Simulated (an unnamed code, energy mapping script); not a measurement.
## From total energies to J, by hand: KMnS2

A handful of total energies of KMnS2 fix a spin model. One order is withheld as a test.

Program: the unnamed code. Level of theory: PBE with U = 4 eV on Mn d, ortho-atomic projectors; plane waves, U on orthogonalised atomic orbitals unless named otherwise, collinear spin, no spin–orbit coupling. Results are calculated unless marked as measured.

## Step 1: The structure

It takes space group I-4m2 (No. 119, tetragonal). The conventional cell has a = 3.804 Å, b = 3.804 Å, c = 13.864 Å, α = 90.00°, β = 90.00°, γ = 90.00°. Nearest to K lie 8 S at 3.35 Å. Mn has 4 S at 2.41 Å nearest. S has 2 Mn at 2.41 Å and 4 K at 3.35 Å nearest. invented: RbMnSe2 (I-4m2) with S for Se, K for Rb. Farther neighbours and most contacts between anions are not listed.

As a file:

```cif
data_structure
_symmetry_space_group_name_H-M 'I-4m2'
_symmetry_Int_Tables_number 119
_cell_length_a 3.8045
_cell_length_b 3.8045
_cell_length_c 13.8640
_cell_angle_alpha 90.000
_cell_angle_beta 90.000
_cell_angle_gamma 90.000
_cell_volume 200.67
loop_
_atom_site_label
_atom_site_type_symbol
_atom_site_symmetry_multiplicity
_atom_site_Wyckoff_symbol
_atom_site_fract_x
_atom_site_fract_y
_atom_site_fract_z
_atom_site_occupancy
K1 K 2 a 0.00000 0.00000 0.00000 1
Mn1 Mn 2 d 0.50000 0.00000 0.25000 1
S1 S 4 e 0.50000 0.50000 0.14365 1
```

This cell was built for the study (invented: RbMnSe2 (I-4m2) with S for Se, K for Rb), not taken from an experiment; the compound need not form in this structure.

The cell was relaxed beforehand in the unnamed code under PBE with U = 4 eV on Mn d, ortho-atomic projectors, from parallel moments.

## Step 2: Two of the runs

The parallel order and one order with opposed moments, in one cell and on one mesh:

input.yaml reads:

```yaml
crystal:
  lattice:
    - [3.804481496, 0.0, 0.0]
    - [-1.902240748, 1.902240748, 6.932001885]
    - [0.0, -7.608962992, 0.0]
  atoms:
    - { symbol: K, position: [0.0, 0.0, 0.5] }
    - { symbol: K, position: [0.0, 0.0, 0.0] }
    - { symbol: Mn, position: [0.75, 0.5, 0.625], spin: 4.5 }
    - { symbol: Mn, position: [0.75, 0.5, 0.125], spin: 4.5 }
    - { symbol: S, position: [0.643650832, 0.287301664, 0.821825416] }
    - { symbol: S, position: [0.643650832, 0.287301664, 0.321825416] }
    - { symbol: S, position: [0.356349168, 0.712698336, 0.678174584] }
    - { symbol: S, position: [0.356349168, 0.712698336, 0.178174584] }
magnetization:
  spin_polarized: true
kpoints:
  mp_grid: { grid: [10, 10, 5] }
hamiltonian:
  xc: pbe
  hubbard:
    sites:
      - { species: Mn, l: d, u_eff: 4.0 }
      - { site: 2, l: d, u_eff: 4.0, starting_ns: [{ spin: up, occupation_matrix: mn2_major }, { spin: down, occupation_matrix: mn2_minor }] }
      - { site: 3, l: d, u_eff: 4.0, starting_ns: [{ spin: up, occupation_matrix: mn2_major }, { spin: down, occupation_matrix: mn2_minor }] }
    projectors: ortho-atomic
    occupation_matrices:
      mn2_major:
        matrix:
          - [0.994, 0.0, 0.0, 0.0, 0.0]
          - [0.0, 0.961, 0.0, 0.0, 0.0]
          - [0.0, 0.0, 0.961, 0.0, 0.0]
          - [0.0, 0.0, 0.0, 0.98, 0.0]
          - [0.0, 0.0, 0.0, 0.0, 0.989]
      mn2_minor:
        matrix:
          - [0.038, 0.0, 0.0, 0.0, 0.0]
          - [0.0, 0.108, 0.0, 0.0, 0.0]
          - [0.0, 0.0, 0.108, 0.0, 0.0]
          - [0.0, 0.0, 0.0, 0.093, 0.0]
          - [0.0, 0.0, 0.0, 0.0, 0.046]
scf:
  occupations: { method: fermi_dirac, width: 0.05 }
output:
  eigenvalues: true
  write_density: true
  write_potential: true
  elf: true
  volumetric_format: npy
```

The run is started by

```sh
> dft run input.yaml --threads 4 --pin off --max-ram 8192MiB --backend cpu --events-out ev --progress --plain --runs-dir out
```

Numbers of over 12 decimals in the logs are rounded to 6 here.

Output:

```text
Engine: dft, aarch64-unknown-linux-gnu
Pseudopotentials: kind: paw
Pseudopotential: K, paw, valence charge 9, recommended cutoff 420 eV (normal), K.paw
Pseudopotential: Mn, paw, valence charge 15, recommended cutoff 420 eV (normal), Mn.paw
Pseudopotential: S, paw, valence charge 6, recommended cutoff 420 eV (normal), S.paw
Functional definition: PBE
  parameter kappa = 0.804
[...]
k-point 0 ↑: bands = [... 32 lower, 2.2530, 4.0721, 4.0721, 4.0909, 4.3103, 4.8788, 5.1058, 5.1998, ... 9 higher]
  k-point 1 ↑: bands = [... 32 lower, 2.3661, 3.8087, 3.9631, 4.1367, 4.5120, 4.7697, 4.9775, 5.1711, ... 9 higher]
  k-point 2 ↑: bands = [... 32 lower, 2.6730, 3.2152, 4.0106, 4.3115, 4.4186, 4.5461, 4.7695, 4.9783, ... 9 higher]
  k-point 140 ↓: bands = [... 32 lower, 7.4332, 7.5741, 8.1136, 8.1660, 8.3051, 8.3366, 8.4458, 8.5326, ... 9 higher]
Occupation matrices written to <dir>
[key lines of the parts left out:]
SCF converged after 16 iterations
Magnetization: 8.0003 μB (40.0001 up, 31.9999 down)
Free energy (F): -14484.753046 eV
Fermi energy:    4.703842 eV
```

Run time: 2.7 min. Hardware: 4 threads of Arm Neoverse V1, shared host; peak memory 2.2 GiB.

input.yaml: that of step 2 with these lines changed.

```diff
@@ -9,3 +9,3 @@
     - { symbol: Mn, position: [0.75, 0.5, 0.625], spin: 4.5 }
-    - { symbol: Mn, position: [0.75, 0.5, 0.125], spin: 4.5 }
+    - { symbol: Mn, position: [0.75, 0.5, 0.125], spin: -4.5 }
     - { symbol: S, position: [0.643650832, 0.287301664, 0.821825416] }
@@ -24,3 +24,3 @@
       - { site: 2, l: d, u_eff: 4.0, starting_ns: [{ spin: up, occupation_matrix: mn2_major }, { spin: down, occupation_matrix: mn2_minor }] }
-      - { site: 3, l: d, u_eff: 4.0, starting_ns: [{ spin: up, occupation_matrix: mn2_major }, { spin: down, occupation_matrix: mn2_minor }] }
+      - { site: 3, l: d, u_eff: 4.0, starting_ns: [{ spin: up, occupation_matrix: mn2_minor }, { spin: down, occupation_matrix: mn2_major }] }
     projectors: ortho-atomic
```

Output:

```text
[...]
Crystal: 8 atoms, lattice volume = 200.669 Å³
Basis set: ecut = 420 eV, 3927 PW (Γ)
Bands: 49, of which v1, the nominal top of the filled ones, is band 36 counted from 1 (35 counted from 0)
Symmetry: 2 space group operations
[...]
k-points: 141 of 500 (time reversal used)
[...]
Starting moments: Σ|m| = 9 μB on 2 of 8 sites
[...]
k-point 0 ↑: bands = [... 32 lower, 4.1422, 4.6043, 4.8165, 4.8671, 5.1407, 8.0330, 8.1687, 8.3602, ... 9 higher]
  k-point 1 ↑: bands = [... 32 lower, 4.1627, 4.5551, 4.7410, 4.7785, 5.1494, 8.1115, 8.3276, 8.4508, ... 9 higher]
  k-point 2 ↑: bands = [... 32 lower, 4.2012, 4.2882, 4.7140, 4.7246, 5.1611, 8.1580, 8.4217, 8.5200, ... 9 higher]
  k-point 140 ↓: bands = [... 32 lower, 3.4256, 3.7140, 3.9349, 4.0835, 4.5922, 7.8955, 8.0533, 8.3577, ... 9 higher]
Occupation matrices written to <dir>
[key lines of the parts left out:]
SCF converged after 16 iterations
Magnetization: 0.0000 μB (36.0000 up, 36.0000 down)
Free energy (F): -14484.525783 eV
Fermi energy:    4.634188 eV
```

Elapsed: 75 s, on 4 threads; peak memory 2 GiB; 4.9 min of CPU time.

At zero occupation width the energies are -14484.73882 and -14484.49675 eV for 2 Mn atoms, so ΔE = 1000 × (-14484.49675 − (-14484.73882)) / 2 = 121.03 meV a magnetic atom.

## Step 3: The orders used, and who is opposed

Each order is measured in this way from the parallel run of its own cell. n counts, for a mean magnetic atom, the neighbours of each shell whose moment is opposed.

| order | ΔE (meV) | n at 3.80 Å (of 4) | n at 5.38 Å (of 4) | n at 7.44 Å (of 8) |
| --- | --- | --- | --- | --- |
| compensated +− in cell A | 121.03 | 2 | 4 | 4 |
| compensated +− in cell B | 221.17 | 4 | 0 | 4 |
| compensated +− in cell C | 33.60 | 0 | 0 | 8 |
| uncompensated ++− in cell D | ? | 1.33 | 2.67 | 2.67 |

Wanted: the couplings, and ΔE of the order “uncompensated ++− in cell D”.

## Step 4: The equations

With E = −Σ J e·e over ordered pairs of unit vectors, an atom's energy is −Σ J (z − 2n), since each opposed neighbour turns +1 into −1. Against the parallel order, ΔE = 2 Σ n J:

- 4 J₁ + 8 J₂ + 8 J₃ = 121.03
- 8 J₁ + 8 J₃ = 221.17
- 16 J₃ = 33.60

Cramer's rule: the determinant of the left side is D = -1024; with the column of each J replaced by the energies it is D₁ = -26159, D₂ = -261.8 and D₃ = -2150. So J₁ = 25.5 meV, J₂ = 0.256 meV and J₃ = 2.1 meV.

## Step 5: The order left out

ΔE = 2.66 × (25.5) + 5.34 × (0.256) + 5.34 × (2.1) = 80.53 meV.

## Step 6: Mean-field temperature

In the lowest order (parallel) a spin feels the field h = 2 J₀ m with J₀ = Σ J (z − 2n) = (25.5) × (4) + (0.256) × (4) + (2.1) × (8) = 120.0 meV. For classical unit spins m ≈ h/3k_BT near the transition, so k_BT = 2 J₀/3 and T = 2 × 120.0 / (3 × 0.08617) = 928 K.

## Step 7: Outcome

```json
{"J₁, Mn–Mn at 3.80 Å": "25.5 meV", "J₂, Mn–Mn at 5.38 Å": "0.256 meV", "J₃, Mn–Mn at 7.44 Å": "2.1 meV", "ΔE predicted for the withheld order": "80.5 meV", "ΔE of the withheld run": "80.0 meV", "mean-field temperature by hand": "928 K"}
```

**Reading.** The hand solution predicts 80.53 meV and the withheld run gave 80.04 meV, a miss of 0.50 meV on a scale of 221 meV, so these shells carry the energies well. A least-squares fit to all 5 orders gives 25.6, 0.149 and 2.07 meV. The least-squares couplings give 924 K in mean field and 611 K by Monte Carlo, which keeps the fluctuations. Every order is gapless on its mesh at this level, so a short model of fixed moments is a rougher picture than for an insulator. This set was picked because its moments stay put and its equations are well conditioned; many sets are less well behaved. Shells left out of the hand model add to these values wherever the orders used reverse them, so each J is partly a sum. A fit with one more shell, at 7.61 Å, gives 26, 0.26, 2.1 and -0.53 meV and 912 K in mean field.

[Logs and program files are shortened in this print: banners, set-up blocks, solver, clock and traceback lines can be left out without a mark of their own.]

[Logs are printed without paths, hosts, clocks, repeated set-up lines and the standing remarks that a program may print on its own settings, such as how far it seeks lower states.]

[Hosts, paths, dates, database ids (printed as entryN), source tags and the programs' standing remarks are cut or masked in the printed files.]

[Where a cell is said to come from a database of computed structures, the database is the Materials Project.]
